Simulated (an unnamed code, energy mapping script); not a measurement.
# Spin model of TiClO from collinear orders, part 3 of 3

Aim: the exchange couplings of TiClO from the energies of a few collinear orders, and the ordering temperature that they give.

PBE with U on Ti d by linear response, ortho-atomic projectors; plane waves, U on orthogonalised atomic orbitals unless named otherwise, collinear spin, no spin–orbit coupling.

So far. Step 9 (Parallel start in cell C (12 atoms)): The run ends ferromagnetic. For each magnetic atom its energy differs from the parallel run of the first cell by 0.00 meV, an error that one common reference would have brought in. Step 10 (Compensated +−+− start in cell C (12 atoms)): The run ends antiferromagnetic, 0.01 meV a magnetic atom below the parallel order of its cell.

The database entry behind the starting cell differs from later determinations by our own check (old inner coordinates), so it need not match the best structure at ambient conditions.

**11. Run 8 (uncompensated +++−; cell C, 12 atoms)**

Level of this step: PBE with U = 5.4 eV on Ti d, ortho-atomic projectors (unnamed code).

This order reverses 2 of the 4 neighbours at 3.21 Å, 0 of the 2 neighbours at 3.38 Å and 1 of the 2 neighbours at 3.79 Å, counted for an average magnetic atom.

The input, input.yaml:

```yaml
crystal:
  lattice:
    - [-3.38, 0.0, 0.0]
    - [0.0, -7.58, 0.0]
    - [0.0, 3.79, 8.03]
  atoms:
    - { symbol: Ti, position: [0.0, 0.311, 0.122], spin: 1.0 }
    - { symbol: Ti, position: [0.0, 0.811, 0.122], spin: 1.0 }
    - { symbol: Ti, position: [0.5, 0.939, 0.878], spin: 1.0 }
    - { symbol: Ti, position: [0.5, 0.439, 0.878], spin: -1.0 }
    - { symbol: Cl, position: [0.5, 0.41, 0.32] }
    - { symbol: Cl, position: [0.5, 0.91, 0.32] }
    - { symbol: Cl, position: [0.0, 0.84, 0.68] }
    - { symbol: Cl, position: [0.0, 0.34, 0.68] }
    - { symbol: O, position: [0.5, 0.7175, 0.935] }
    - { symbol: O, position: [0.5, 0.2175, 0.935] }
    - { symbol: O, position: [0.0, 0.5325, 0.065] }
    - { symbol: O, position: [0.0, 0.0325, 0.065] }
magnetization:
  spin_polarized: true
kpoints:
  mp_grid: { grid: [8, 4, 4] }
hamiltonian:
  xc: pbe
  hubbard:
    sites:
      - { species: Ti, l: d, u_eff: 5.4 }
      - { site: 0, l: d, u_eff: 5.4, starting_ns: [{ spin: up, occupation_matrix: ti1_major }, { spin: down, occupation_matrix: ti1_minor }] }
      - { site: 1, l: d, u_eff: 5.4, starting_ns: [{ spin: up, occupation_matrix: ti1_major }, { spin: down, occupation_matrix: ti1_minor }] }
      - { site: 2, l: d, u_eff: 5.4, starting_ns: [{ spin: up, occupation_matrix: ti2_major }, { spin: down, occupation_matrix: ti2_minor }] }
      - { site: 3, l: d, u_eff: 5.4, starting_ns: [{ spin: up, occupation_matrix: ti2_minor }, { spin: down, occupation_matrix: ti2_major }] }
    projectors: ortho-atomic
    occupation_matrices:
      ti1_major:
        matrix:
          - [0.834, 0.0, 0.0, -0.303, 0.0]
          - [0.0, 0.192, 0.0, 0.0, 0.0]
          - [0.0, 0.0, 0.112, 0.0, 0.0]
          - [-0.303, 0.0, 0.0, 0.41, 0.0]
          - [0.0, 0.0, 0.0, 0.0, 0.101]
      ti1_minor:
        matrix:
          - [0.084, 0.0, 0.0, 0.068, 0.0]
          - [0.0, 0.18, 0.0, 0.0, 0.0]
          - [0.0, 0.0, 0.1, 0.0, 0.0]
          - [0.068, 0.0, 0.0, 0.189, 0.0]
          - [0.0, 0.0, 0.0, 0.0, 0.091]
      ti2_major:
        matrix:
          - [0.834, 0.0, 0.0, -0.303, 0.0]
          - [0.0, 0.192, 0.0, 0.0, 0.0]
          - [0.0, 0.0, 0.112, 0.0, 0.0]
          - [-0.303, 0.0, 0.0, 0.41, 0.0]
          - [0.0, 0.0, 0.0, 0.0, 0.101]
      ti2_minor:
        matrix:
          - [0.084, 0.0, 0.0, 0.068, 0.0]
          - [0.0, 0.18, 0.0, 0.0, 0.0]
          - [0.0, 0.0, 0.1, 0.0, 0.0]
          - [0.068, 0.0, 0.0, 0.189, 0.0]
          - [0.0, 0.0, 0.0, 0.0, 0.091]
scf:
  occupations: { method: fermi_dirac, width: 0.05 }
output:
  eigenvalues: true
```

Launch:

```
> dft run input.yaml --threads 4 --pin off --max-ram 14336MiB --backend cpu --events-out ev --progress --plain --runs-dir out
```

Numbers of over 12 decimals in the logs are rounded to 6 here.

The log of the run:

```text
[...]
Crystal: 12 atoms, lattice volume = 205.732 Å³
Basis set: ecut = 420 eV, 4017 PW (Γ)
Bands: 64, of which v1, the nominal top of the filled ones, is band 50 counted from 1 (49 counted from 0)
Symmetry: 4 space group operations
[...]
k-points: 35 of 128 (time reversal used)
[...]
Starting moments: Σ|m| = 4 μB on 4 of 12 sites
[...]
k-point 0 ↑: bands = [... 46 lower, 4.4949, 4.7201, 4.7649, 4.8344, 5.0326, 9.2575, 10.0217, 10.1500, ... 10 higher]
  k-point 1 ↑: bands = [... 46 lower, 4.3110, 4.7040, 4.8646, 4.8795, 5.0456, 9.2577, 10.0219, 10.1853, ... 10 higher]
  k-point 2 ↑: bands = [... 46 lower, 4.1503, 4.6872, 4.9043, 4.9153, 5.0578, 9.2579, 10.0222, 10.2173, ... 10 higher]
  k-point 34 ↓: bands = [... 46 lower, 4.3478, 4.3581, 5.2347, 9.5826, 9.7341, 9.8913, 10.0004, 10.1802, ... 10 higher]
Occupation matrices written to <dir>
[key lines of the parts left out:]
SCF converged after 17 iterations
Magnetization: 2.0000 μB (51.0000 up, 49.0000 down)
Free energy (F): -16590.418120 eV
Fermi energy:    7.442782 eV
```

Run time: 38 s. Hardware: 4 threads of Arm Neoverse V2, shared host; peak memory 1.1 GiB; 2.5 min of CPU time.

The run ends ferrimagnetic, 0.07 meV a magnetic atom below the parallel order of its cell.

**12. From energies to couplings**

Each energy difference is a sum of couplings weighted by the pairs that the order reverses. A few near shells are fitted to the differences by least squares. Energies are those extrapolated to zero occupation width, not the free energies F.

The orders that converged (zero: parallel moments in the same cell):

```
                       order  atoms  energy (meV a magnetic atom)  moments (μB)  moments kept as typed  opposed neighbours at 3.21, 3.38, 3.79 Å
          parallel in cell A      6                          0.00          0.69                    yes                                   0, 0, 0
    compensated +− in cell A      6                         -0.25          0.69                    yes                                   4, 0, 0
          parallel in cell B     12                          0.00          0.69                    yes                                   0, 0, 0
  compensated +−+− in cell B     12                        -11.94          0.68                    yes                                   2, 2, 0
uncompensated +++− in cell B     12                         -6.04  0.68 to 0.69                    yes                                   2, 1, 0
          parallel in cell C     12                          0.00          0.69                    yes                                   0, 0, 0
  compensated +−+− in cell C     12                         -0.01          0.69                    yes                                   2, 0, 2
uncompensated +++− in cell C     12                         -0.07          0.69                    yes                                   2, 0, 1
```

Couplings from the energies, with E = −Σ J e·e over ordered pairs:

```csv
pair,distance (Å),neighbours,J (meV)
Ti–Ti,3.21,4,-0.0318
Ti–Ti,3.38,2,-2.95
Ti–Ti,3.79,2,0.0289
```

These orders cannot tell some unfitted shells from fitted ones: the value at 3.21 Å holds J(3.21) + J(5.76) + J(6.25), the value at 3.38 Å holds J(3.38) + 2 J(5.08) and the value at 3.79 Å holds J(3.79) + 2 J(5.08); other unfitted shells add to the values wholly or in part. No temperature is drawn.

**13. Beside the first set of runs**

The first set of orders, under PBE+U (3 eV), took 11 min of CPU time summed over its finished orders (seed run apart), these 11 min, beside 10 min for the response run.

```
        quantity  this set  first set
J at 3.21 Å, meV   -0.0318    -0.0606
J at 3.38 Å, meV     -2.95      -5.67
J at 3.79 Å, meV    0.0289     0.0835
```

The coupling that led in the first set goes from -5.67 to -2.95 meV.

**14. Summary of results**

| Property | Result |
| --- | --- |
| lowest order tried | compensated +−+− in cell B |
| largest fitted value (a combination of shells), Ti–Ti at 3.38 Å | -2.95 meV |

Of the orders tried, TiClO prefers the order “compensated +−+− in cell B” under PBE+U (5.4 eV, computed), with 2 of 4 neighbours at 3.21 Å, 2 of 2 neighbours at 3.38 Å and 0 of 2 neighbours at 3.79 Å opposed. The coupling at 3.38 Å is 0.52 times that of the first set, at 2.0 times the CPU time. The largest fitted value is -3.0 meV, at 3.38 Å. It is a combination of shells that these orders cannot split, so neither its size nor its sign can be laid on that pair alone. The orders also reverse pairs at 5.08, 5.76 and 6.25 Å, which are not fitted, so the fitted values hold their part too. The 5 differences hold only 3 independent equations for a pair model, so the fit of 3 couplings has none to spare and its small miss tests the pair form alone. In the fitted orders moments change by up to 2.3 % against the parallel run of the same cell, so their size stays put. With a near shell that the orders cannot separate, no temperature is given.

[Logs and program files are shortened in this print: banners, set-up blocks, solver, clock and traceback lines can be left out without a mark of their own.]

[Logs are printed without paths, hosts, clocks, repeated set-up lines and the standing remarks that a program may print on its own settings, such as how far it seeks lower states.]

[Hosts, paths, dates, database ids (printed as entryN), source tags and the programs' standing remarks are cut or masked in the printed files.]

[Where a cell is said to come from a database of computed structures, the database is the Materials Project.]
